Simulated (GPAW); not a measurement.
## C: optical spectrum from first principles

Aim: the dielectric function of C, and the optical constants that follow from it. The cell comes from an older database entry, whose edges can differ from later determinations, mostly by under a per cent.

Program: GPAW 26.7.0. Level of theory: DFT, LDA, plane-wave PAW (GPAW data sets), scalar-relativistic, RPA, optical limit. Results are calculated unless marked as measured.

The database entry behind the starting cell differs from later determinations by our own check (an axis about 1.2 % long against later determinations), so it need not match the best structure at ambient conditions.

### Step 1. Starting point

The structure is hexagonal, space group P6_3mc (No. 186). Conventional cell: a = 2.470 Å, b = 2.470 Å, c = 6.790 Å, α = 90.00°, β = 90.00°, γ = 120.00°. Nearest to C lie 3 C at 1.43 Å. C has 3 C at 1.43 Å nearest.

### Step 2. Ground state

The self-consistent density comes first; it also tells whether there is a gap, which decides the occupations and the need for a Drude term.

This step: DFT, LDA, plane-wave PAW (GPAW data sets), scalar-relativistic, ground state (GPAW 26.7.0).

gs.py reads:

```python
from ase import Atoms
from ase.dft.bandgap import bandgap
from gpaw import GPAW, PW, FermiDirac

atoms = Atoms(['C', 'C', 'C', 'C'],
              cell=[[2.470000000000, 0.000000000000, 0.000000000000],
                    [-1.235000000000, 2.139082747300, 0.000000000000],
                    [0.000000000000, 0.000000000000, 6.790000000000]],
              scaled_positions=[[0.666666666700, 0.333333333300, 0.505000000000],
                                [0.333333333300, 0.666666666700, 0.005000000000],
                                [0.000000000000, 0.000000000000, 0.500000000000],
                                [0.000000000000, 0.000000000000, 0.000000000000]],
              pbc=[True, True, True])
atoms.calc = GPAW(mode=PW(500), xc='LDA', kpts={'size': (12, 12, 4), 'gamma': True},
                  occupations=FermiDirac(0.05), maxiter=150, txt='gs.txt')
print('energy (eV)', atoms.get_potential_energy())
print('Fermi level (eV)', atoms.calc.get_fermi_level())
print('valence electrons', atoms.calc.get_number_of_electrons())
print('gap (eV)', bandgap(atoms.calc, output=None)[0])
print('direct gap (eV)', bandgap(atoms.calc, direct=True, output=None)[0])
atoms.calc.write('gs.gpw')
```

Started as:

```sh
$ OMP_NUM_THREADS=1 python gs.py
```

Numbers of over 12 decimals in the logs are rounded to 6 here.

What it wrote:

```text
__  _  _
 | _ |_)|_||  |
 |__||  | ||/\| - 26.7.0

Versions:
  Python: 3.12.14
  ASE:    3.29.0
  Numpy:  2.5.5
  Scipy:  1.18.1
  Libxc:  7.0.0

Input parameters:
  mode=PW(ecut=500.0),
  kpts=MonkhorstPack(size=(12, 12, 4), gamma=True),
  maxiter=150,
  occupations=Occupations(name='fermi-dirac', width=0.05, fixmagmom=False),
  xc=XC(name='LDA')

Diagonalizing LCAO Hamiltonian
Converting LCAO to pw mode

       C   C

       CC

Atoms  # Å, Bohr magnetons
|   | symbol |         x |        y |        z |    initial magnetic moments |
| 0 |      C |  1.235000 | 0.713028 | 3.428950 | ( 0.0000,  0.0000,  0.0000) |
| 1 |      C | -0.000000 | 1.426055 | 0.033950 | ( 0.0000,  0.0000,  0.0000) |
| 2 |      C |  0.000000 | 0.000000 | 3.395000 | ( 0.0000,  0.0000,  0.0000) |
| 3 |      C |  0.000000 | 0.000000 | 0.000000 | ( 0.0000,  0.0000,  0.0000) |

Unit cell  # Å
| periodic |         x |        y |        z |  lengths |     angles |
|      yes |  2.470000 | 0.000000 | 0.000000 | 2.470000 |  90.000000 |
|      yes | -1.235000 | 2.139083 | 0.000000 | 2.470000 |  90.000000 |
|      yes |  0.000000 | 0.000000 | 6.790000 | 6.790000 | 120.000000 |

Number of symmetries: 6
Symmetry operations  # r_c * U_cc + t_c -> r_c
|   | kind |            matrix            |
| 0 |  σ   |  1, 1, 0,  0,-1, 0,  0, 0, 1 |
| 1 |  E   |  1, 0, 0,  0, 1, 0,  0, 0, 1 |
| 2 |  C3  |  0, 1, 0, -1,-1, 0,  0, 0, 1 |
| 3 |  σ   |  0,-1, 0, -1, 0, 0,  0, 0, 1 |
| 4 |  σ   | -1, 0, 0,  1, 1, 0,  0, 0, 1 |
| 5 |  C3  | -1,-1, 0,  1, 0, 0,  0, 0, 1 |

BZ-sampling:
  Number of BZ points: 576
  Number of IBZ points: 69

  Monkhorst-Pack size: [12, 12, 4]
  Monkhorst-Pack shift: [0.041667, 0.041667, 0.125]

K-points  # in reciprocal-cell coordinates
|     |                                coordinates |     weight |
|   0 | ( -0.00000000,  -0.00000000,   0.00000000) | 0.00173611 |
|   1 | ( -0.00000000,  -0.00000000,   0.25000000) | 0.00347222 |
|   2 | ( -0.00000000,  -0.00000000,   0.50000000) | 0.00173611 |
|   3 | (  0.08333333,  -0.00000000,  -0.25000000) | 0.01041667 |
|   4 | (  0.08333333,  -0.00000000,   0.00000000) | 0.01041667 |
|   5 | (  0.08333333,  -0.00000000,   0.25000000) | 0.01041667 |
|   6 | (  0.08333333,  -0.00000000,   0.50000000) | 0.01041667 |
|   7 | (  0.16666667,  -0.08333333,   0.00000000) | 0.01041667 |
|   8 | (  0.16666667,  -0.08333333,   0.25000000) | 0.02083333 |
|   9 | (  0.16666667,  -0.08333333,   0.50000000) | 0.01041667 |
| ... |                                            |            |
|  68 | (  0.50000000,   0.50000000,   0.50000000) | 0.00520833 |

Plane wave coefficients: 936
Cutoff: 500.0 eV

Spin-components: 1 (collinear spins)
Bands:           14
Projectors:      20
Spin-degeneracy: 2
Datatype:        complex128

Parallelization:
  kpt:    1
  domain: 1
  band:   1

Density:
  Valence electrons: 16.0
  Components: 1
  Grid points: [14 14 36]
  Charge: 0.0  # |e|

Potential:
  Grid points: [14 14 36]

species:
  C:
    name:    Carbon
    id:
    Z:       6.0
    valence: 4
    core:    2
    charge:  0.0  # [|e|]
    compensation charges:
      type: gauss
      rc: 0.20  # [Å]
      lmax: 2
    cutoffs:
      filter: 1.14  # [Å]
      core: 1.14  # [Å]
    projectors
    | kind |    occ | energy [eV] | rcut [Å] |
    |   2s |  2.000 |     -13.639 |    0.635 |
    |   2p |  2.000 |      -5.414 |    0.635 |
    |    s |        |      13.573 |    0.635 |
    |    p |        |      21.797 |    0.635 |
    |    d |        |       0.000 |    0.635 |

    Using partial waves for C as LCAO basis

Reference energy: -4075.210151  # eV

eigensolver:
  PPCG
  Converge bands: occupied
  niter=2

density mixing:
  MSR1-Mixer
  Pratt-step length: 0.05
  Maximum mixing coefficient: 0.75
  Old densities: 10
  SVD Regularization: 0.005
  Good broyden scale: 1.0
  Trust region scale: 1.0
  Backstep threshold: 4.0
  History deletion threshold: 6.0
  Fourier metric: weight=20.0, sigma=0.015

occupation numbers:
  Fermi-Dirac:
    width: 0.0500  # eV

poisson solver:
  ecut: 4000.0  # eV

xc functional:
  name: None

convergence criteria:
- Maximum [total energy] change in last 3 cyles: 0.0005 eV / valence electron
- Maximum integral of absolute [dens]ity change: 0.0001 electrons / valence electron
- Maximum integral of absolute [eigenst]ate change: 4e-08 eV^2 / valence electron
maximum number of iterations: 150

SCF iterations
|iter     |      energy | eigst |  dens |
|iter:   1||  -42.599916 | +0.57 |       |
|iter:   2||  -42.314003 | -1.54 | -0.75 |
|iter:   3||  -40.409013 | -0.84 | -0.77 |
|iter:   4||  -40.414829 | -2.81 | -1.59 |
|iter:   5||  -40.416768c| -4.04 | -1.94 |
|iter:   6||  -40.416779c| -5.47 | -3.14 |
|iter:   7||  -40.416778c| -6.17 | -3.46 |
|iter:   8||  -40.416778c| -7.40c| -3.83 |
|iter:   9||  -40.416778c| -8.24c| -5.22c|

Converged in 9 steps
SCF loop duration: 20.333 s (2.259 s/step)
Energy contributions relative to reference atoms: (reference = -4075.210151)

Energy contributions:
  Kinetic:          34.507101
  Coulomb:         -35.577669
  Zero:              0.040021
  External:          0.000000
  Xc:              -39.385037
  Entropy:          -0.002388
  Spinorbit:         0.000000
  ----------------------------
  Free energy:     -40.417972
  Extrapolated:    -40.416778

dipole moment: (-4.880459, -8.453203, -26.099307)  # |e|*Ang

Fermi level: 5.713
Eigenvalues  # (at kpt = [-0.000, -0.000, 0.000])
| band index |      eig [eV] | occ [0-2] |
|          0 |       -13.653 |     2.000 |
|          1 |       -13.360 |     2.000 |
|          2 |        -2.773 |     2.000 |
|          3 |        -0.824 |     2.000 |
|          4 |         2.721 |     2.000 |
|          5 |         2.721 |     2.000 |
|          6 |         2.739 |     2.000 |
|          7 |         2.739 |     2.000 |
|          8 |         9.523 |     0.000 |
|          9 |        13.965 |     0.000 |
|         10 |        13.965 |     0.000 |
|         11 |        14.016 |     0.000 |
|         12 |        14.016 |     0.000 |
|         13 |        15.602 |     0.000 |

No gap
No difference between direct/indirect transitions

--- standard output ---
energy (eV) -40.416778
Fermi level (eV) 5.713164
valence electrons 16.0
gap (eV) 0.0
direct gap (eV) 0.0
```

Run time: 24 s. Hardware: 1 thread of Arm Neoverse N1, shared host; peak memory 0.15 GiB.

Numbers from this step:

```
energy       : -40.42 eV
Fermi energy : 5.713 eV
electrons    : 16
```

There are states at the Fermi level within the smearing, so the occupations stay smeared and the carriers get a Drude term.

### Step 3. Bands for the response

At the fixed density, many empty bands are solved on the mesh of the response, since the spectrum sums over them.

This step: DFT, LDA, plane-wave PAW (GPAW data sets), scalar-relativistic, bands at fixed density (GPAW 26.7.0).

nscf.py reads:

```python
from ase.dft.bandgap import bandgap
from gpaw import GPAW, FermiDirac

calc = GPAW('gs.gpw').fixed_density(kpts={'size': (15, 15, 5), 'gamma': True}, nbands=43, convergence={'bands': 37},
                                    occupations=FermiDirac(0.05), txt='nscf.txt')
print('gap (eV)', bandgap(calc, output=None)[0])
print('direct gap (eV)', bandgap(calc, direct=True, output=None)[0])
print('top band over the Fermi level (eV)', min(calc.get_eigenvalues(kpt=k)[36] for k in range(len(calc.get_ibz_k_points()))) - calc.get_fermi_level())
calc.write('full.gpw', mode='all')
```

Started as:

```sh
$ OMP_NUM_THREADS=1 python nscf.py
```

What it wrote:

```text
Diagonalizing LCAO Hamiltonian
Converting LCAO to pw mode
convergence criteria:
- Maximum integral of absolute [eigenst]ate change: 4e-08 eV^2 / valence electron
maximum number of iterations: 150

SCF iterations
|iter     |      energy | eigst |  dens |
|iter:   1||             | +3.57 |       |
|iter:   2||             | +2.28 |       |
|iter:   3||             | +1.29 |       |
|iter:   4||             | +0.33 |       |
|iter:   5||             | -0.51 |       |
|iter:   6||             | -1.37 |       |
|iter:   7||             | -2.21 |       |
|iter:   8||             | -2.97 |       |
|iter:   9||             | -3.79 |       |
|iter:  10||             | -4.50 |       |
|iter:  11||             | -5.31 |       |
|iter:  12||             | -6.00 |       |
|iter:  13||             | -6.73 |       |
|iter:  14||             | -7.29 |       |
|iter:  15||             | -7.85c|       |
SCF steps: 15
  __  _  _
 | _ |_)|_||  |
 |__||  | ||/\| - 26.7.0

Versions:
  Python: 3.12.14
  ASE:    3.29.0
  Numpy:  2.5.5
  Scipy:  1.18.1
  Libxc:  7.0.0

Input parameters:
  mode=PW(ecut=500.0),
  convergence={'bands': 37},
  gpts=array([14, 14, 36]),
  kpts=MonkhorstPack(size=(15, 15, 5), gamma=True),
  maxiter=150,
  nbands=43,
  occupations=Occupations(name='fermi-dirac', width=0.05, fixmagmom=False),
  parallel={},
  xc=XC(name='LDA')

--- standard output ---
gap (eV) 0.0
direct gap (eV) 0.0
top band over the Fermi level (eV) 37.421123
```

The job ended after 2.9 min (1 thread; peak memory 0.23 GiB).

### Step 4. Dielectric function, RPA

Transitions between filled and empty bands, summed over the zone, give the optical response, so mesh, band count and broadening shape it.

The induced potential is part of this response.

This step: DFT, LDA, plane-wave PAW (GPAW data sets), scalar-relativistic, RPA, optical limit (GPAW 26.7.0).

df.py reads:

```python
from gpaw.response.df import DielectricFunction

df = DielectricFunction('full.gpw', frequencies={'type': 'nonlinear', 'domega0': 0.03, 'omega2': 8},
                        ecut=50,
                        eta=0.15,
                        nbands=37,
                        rate=0.05,
                        txt='df.txt')
for direction in ['x', 'z']:
    df.get_dielectric_function(xc='RPA', direction=direction, filename=f'df_{direction}.csv')
```

Started as:

```sh
$ OMP_NUM_THREADS=1 python df.py
```

What it wrote:

```text
Using integrator: PointIntegrator
NonLinearFrequencyDescriptor(from 0.000 to 63.696 eV, 495 points)
Nonperiodic BCs:  [False False False]
Using integrator: PointIntegrator
NonLinearFrequencyDescriptor(from 0.000 to 63.696 eV, 495 points)
Nonperiodic BCs:  [False False False]
Using integrator: PointIntegrator

Calculating chi0 body with:
    Ground state adapter containing:
    Number of spins: 1
    Number of kpoints: 1125
    Number of irreducible kpoints: 119
    Number of completely occupied states: 6
    Number of partially occupied states: 10

    Linear response parametrization:
    q_c: [0.0, 0.0, 0.0]
    Number of frequency points: 495
    Planewave cutoff: 50.0
    Number of bands: 37
    Number of planewaves: 37
    Broadening (eta): 0.15

Integrating chi0 body.

Symmetries of q_c:
    Direct symmetries (Uq -> q): 6
    Indirect symmetries (TUq -> q): 6
In total 12 allowed symmetries.

119 groups of equivalent kpoints. 89.422222% reduction.

Integral kind: spectral function

Calculating chi0 optical extensions with:
    Ground state adapter containing:
    Number of spins: 1
    Number of kpoints: 1125
    Number of irreducible kpoints: 119
    Number of completely occupied states: 6
    Number of partially occupied states: 10

    Linear response parametrization:
    Number of frequency points: 495
    Planewave cutoff: 50.0
    Number of bands: 37
    Number of planewaves: 37
    Broadening (eta): 0.15
Integrating chi0 head and wings.

Symmetries of q_c:
    Direct symmetries (Uq -> q): 6
    Indirect symmetries (TUq -> q): 6
In total 12 allowed symmetries.

119 groups of equivalent kpoints. 89.422222% reduction.

Integral kind: spectral function wings

Calculating drude chi0 with:
    Number of frequency points:495
    Plasma frequency decay rate: 0.05 eV

    Ground state adapter containing:
    Number of spins: 1
    Number of kpoints: 1125
    Number of irreducible kpoints: 119
    Number of completely occupied states: 6
    Number of partially occupied states: 10

Symmetries of q_c:
    Direct symmetries (Uq -> q): 6
    Indirect symmetries (TUq -> q): 6
In total 12 allowed symmetries.

119 groups of equivalent kpoints. 89.422222% reduction.

Integral kind: intraband
Plasma frequency:
[[0.78+0.j 0.  +0.j 0.  +0.j]
 [0.  +0.j 0.78+0.j 0.  +0.j]
 [0.  +0.j 0.  +0.j 0.34+0.j]]
```

Run time: 22 s. Hardware: 1 thread; peak memory 0.19 GiB.

Numbers from this step:

| Property | Result |
| --- | --- |
| centre of weight of the strongest loss peak in the window | 6.855 eV |

Some rows of df_x.csv (energy; Re and Im without local fields; Re and Im with them):

```text
0.000000, 433.256651, 0.000000, 433.105165, 0.000000
0.429336, -10.427547, 64.589633, -10.536141, 64.581671
0.878195, -8.710581, 11.819376, -8.832136, 11.810449
1.347938, 9.687266, 8.827509, 9.540084, 8.800644
1.840057, 2.979608, 10.408961, 2.851025, 10.367464
2.356191, 5.816646, 7.581412, 5.674244, 7.520161
2.898142, 2.859147, 9.530064, 2.743512, 9.427977
3.467895, 3.791570, 8.598177, 3.681200, 8.482414
4.067647, -3.664361, 13.397953, -3.560374, 13.262957
4.699832, -4.153223, 4.403794, -4.146542, 4.369522
5.367152, -2.435576, 2.907340, -2.436869, 2.879789
6.072622, -0.641661, 1.378108, -0.669403, 1.352020
6.819608, 0.252389, 0.963911, 0.216632, 0.939129
7.611886, 1.033794, 0.627024, 0.986419, 0.604650
8.453705, 1.776885, 0.376525, 1.710913, 0.357914
9.349861, 2.680852, 0.291293, 2.572504, 0.269303
10.305790, 3.818579, 0.461176, 3.623452, 0.405766
11.327680, 5.633363, 2.505869, 5.365720, 2.005487
12.422601, 4.255720, 3.400206, 4.423594, 3.207470
13.598673, 3.246584, 8.509702, 3.711115, 8.315129
```

The Im ε has structure finer than the step of the table below, so its rows give means over 0.5 eV, whole bins alone (the curve runs from 0.305 to 14.0 eV). Peaks (eV: height): E ∥ x 1.56: 16.3, 2.74: 12.0, 3.89: 15.7, 13.69: 8.79; E ∥ z 3.59: 1.01, 11.10: 6.37, 12.83: 3.78.

Sum at mesh points, not converged in k. Table of Im ε by photon energy; means over each step:

```csv
photon energy (eV),E ∥ x,E ∥ z
1.0,9.78,0.0581
1.5,12.2,0.239
2.0,8.22,0.605
2.5,8.54,0.573
3.0,9.39,0.450
3.5,9.49,0.837
4.0,13.4,0.740
4.5,7.00,0.452
5.0,3.89,0.261
5.5,2.51,0.191
6.0,1.42,0.135
6.5,1.14,0.111
7.0,0.788,0.0972
7.5,0.579,0.0960
8.0,0.451,0.0965
8.5,0.340,0.133
9.0,0.306,0.167
9.5,0.295,0.278
10.0,0.368,0.884
10.5,0.449,2.86
11.0,1.08,5.04
11.5,2.43,5.35
12.0,4.02,2.78
12.5,3.82,2.37
13.0,5.85,3.19
13.5,7.32,1.61
```

Values under 1 per cm are given as 1; sum at mesh points, not converged in k. Absorption coefficient against photon energy:

```csv
photon energy (eV),E ∥ x (1/cm),E ∥ z (1/cm)
0.5,2.9e5,1738
1.0,2.3e5,1603
1.5,3.1e5,10879
2.0,3.8e5,42632
2.5,3.1e5,44568
3.0,5.0e5,37957
3.5,5.7e5,92898
4.0,1.2e6,1.1e5
4.5,1.2e6,72627
5.0,9.5e5,41030
5.5,9.2e5,38311
6.0,6.6e5,23623
6.5,5.8e5,22515
7.0,4.1e5,22476
7.5,2.4e5,24625
8.0,1.4e5,21282
8.5,1.1e5,32729
9.0,95301,40667
9.5,81168,62387
10.0,1.0e5,1.7e5
10.5,1.1e5,7.4e5
11.0,2.6e5,1.2e6
11.5,5.9e5,1.9e6
12.0,1.0e6,1.4e6
12.5,9.4e5,9.3e5
13.0,1.7e6,1.7e6
13.5,2.0e6,1.2e6
```

The loss function −Im 1/ε at q → 0 has structure finer than the step of the table below, so its rows give means over 0.5 eV, whole bins alone (the curve runs from 0.305 to 14.0 eV). Peaks (eV: height): E ∥ x 7.10: 1.21; E ∥ z 4.11: 0.160, 12.26: 0.450, 13.69: 0.741.

Sum at mesh points, not converged in k. The loss function −Im 1/ε at q → 0 by energy loss; means over each step:

```csv
energy loss (eV),E ∥ x,E ∥ z
1.0,0.0908,0.00744
1.5,0.0613,0.0260
2.0,0.106,0.0714
2.5,0.0739,0.0778
3.0,0.0915,0.0627
3.5,0.0868,0.112
4.0,0.0700,0.137
4.5,0.0987,0.0969
5.0,0.174,0.0550
5.5,0.230,0.0352
6.0,0.498,0.0233
6.5,0.851,0.0175
7.0,1.05,0.0139
7.5,0.494,0.0122
8.0,0.229,0.0107
8.5,0.108,0.0128
9.0,0.0594,0.0131
9.5,0.0389,0.0160
10.0,0.0347,0.0293
10.5,0.0283,0.0819
11.0,0.0395,0.102
11.5,0.0690,0.181
12.0,0.0925,0.365
12.5,0.107,0.312
13.0,0.104,0.312
13.5,0.106,0.625
```

The Im ε, E ∥ x has structure finer than the step of the table below, so its rows give means over 0.5 eV, whole bins alone (the curve runs from 0.305 to 14.0 eV). Peaks (eV: height): without local fields 1.56: 16.4, 2.74: 12.2, 3.89: 16.0, 12.10: 5.57, 13.69: 8.91; with local fields 1.56: 16.3, 2.74: 12.0, 3.89: 15.7, 13.69: 8.79.

Sum at mesh points, not converged in k. Table of Im ε, E ∥ x by photon energy; means over each step:

```csv
photon energy (eV),without local fields,with local fields
1.0,9.79,9.78
1.5,12.2,12.2
2.0,8.26,8.22
2.5,8.62,8.54
3.0,9.50,9.39
3.5,9.64,9.49
4.0,13.6,13.4
4.5,7.05,7.00
5.0,3.94,3.89
5.5,2.54,2.51
6.0,1.44,1.42
6.5,1.16,1.14
7.0,0.809,0.788
7.5,0.600,0.579
8.0,0.471,0.451
8.5,0.358,0.340
9.0,0.327,0.306
9.5,0.322,0.295
10.0,0.411,0.368
10.5,0.522,0.449
11.0,1.36,1.08
11.5,3.02,2.43
12.0,4.62,4.02
12.5,4.07,3.82
13.0,6.06,5.85
13.5,7.47,7.32
```

The reflectivity at normal incidence has structure finer than the step of the table below, so its rows give means over 0.5 eV, whole bins alone (the curve runs from 0.305 to 14.0 eV). Peaks (eV: height): E ∥ x 1.59: 46.5, 4.61: 58.6; E ∥ z 1.88: 7.87, 11.56: 31.4, 13.08: 25.6.

Sum at mesh points, not converged in k. Reflectivity at normal incidence against photon energy; means over each step:

```csv
photon energy (eV),E ∥ x (%),E ∥ z (%)
1.0,47.7,6.28
1.5,40.6,7.30
2.0,33.7,7.17
2.5,33.2,6.28
3.0,35.6,6.03
3.5,35.5,6.82
4.0,50.0,5.00
4.5,55.6,3.89
5.0,47.9,3.82
5.5,48.4,4.38
6.0,37.3,4.72
6.5,23.3,5.18
7.0,9.89,5.73
7.5,2.14,6.38
8.0,1.51,7.17
8.5,2.42,8.11
9.0,4.24,9.46
9.5,6.23,11.6
10.0,8.35,15.7
10.5,11.1,19.1
11.0,15.3,24.9
11.5,18.5,29.3
12.0,22.2,21.5
12.5,20.6,13.0
13.0,26.7,23.9
13.5,30.7,18.1
```

Optical constants at common wavelengths, from n + ik = √ε:

```csv
wavelength (nm),n x,k x,R (%) x,1/α x,n z,k z,R (%) z,1/α z
800,3.41,2.383,45.7,27 nm,1.74,0.087,7.5,735 nm
633,2.32,1.960,37.5,26 nm,1.73,0.200,7.6,252 nm
532,2.76,1.349,30.8,31 nm,1.64,0.153,6.3,276 nm
405,2.60,1.606,33.1,20 nm,1.64,0.116,6.0,277 nm
308,2.43,2.916,52.1,8.4 nm,1.53,0.273,5.5,90 nm
248,1.03,1.862,45.7,11 nm,1.47,0.081,3.7,243 nm
193,0.68,0.942,26.8,16 nm,1.58,0.038,5.1,400 nm
```

A polished face would reflect 18 % of daylight and look faintly violet (CIE x = 0.307, y = 0.304 under D65).

### Step 5. Results

```
centre of weight of the strongest loss peak in the window, first axis : 6.86 eV
```

In words: At this level (LDA, RPA) C is a metal. The mesh is too coarse to trust the carriers' weight, the reflectivity or the colour to better than tens of per cent. A polished face would reflect 18 % of daylight and look faintly violet (CIE x = 0.307, y = 0.304 under D65). The carriers' damping of 0.05 eV is typed, not computed; it shapes the response at the lowest energies. GPAW's carrier term has the form −ωp²/(ω + i·rate)², which damps like twice the rate and fails at low energy, so the curves leave the lowest energies out. The sum runs over mesh points 0.20 Å⁻¹ apart with no interpolation, so peaks are partly noise of the mesh, and the Drude plasma energy, a sum over the Fermi surface, isn't converged.

[Machine, clock and banner lines and Python warnings are left out of the logs.]

[Logs are printed without paths, hosts, clocks, repeated set-up lines and the standing remarks that a program may print on its own settings, such as how far it seeks lower states.]

[Hosts, paths, dates, database ids (printed as entryN), source tags and the programs' standing remarks are cut or masked in the printed files.]
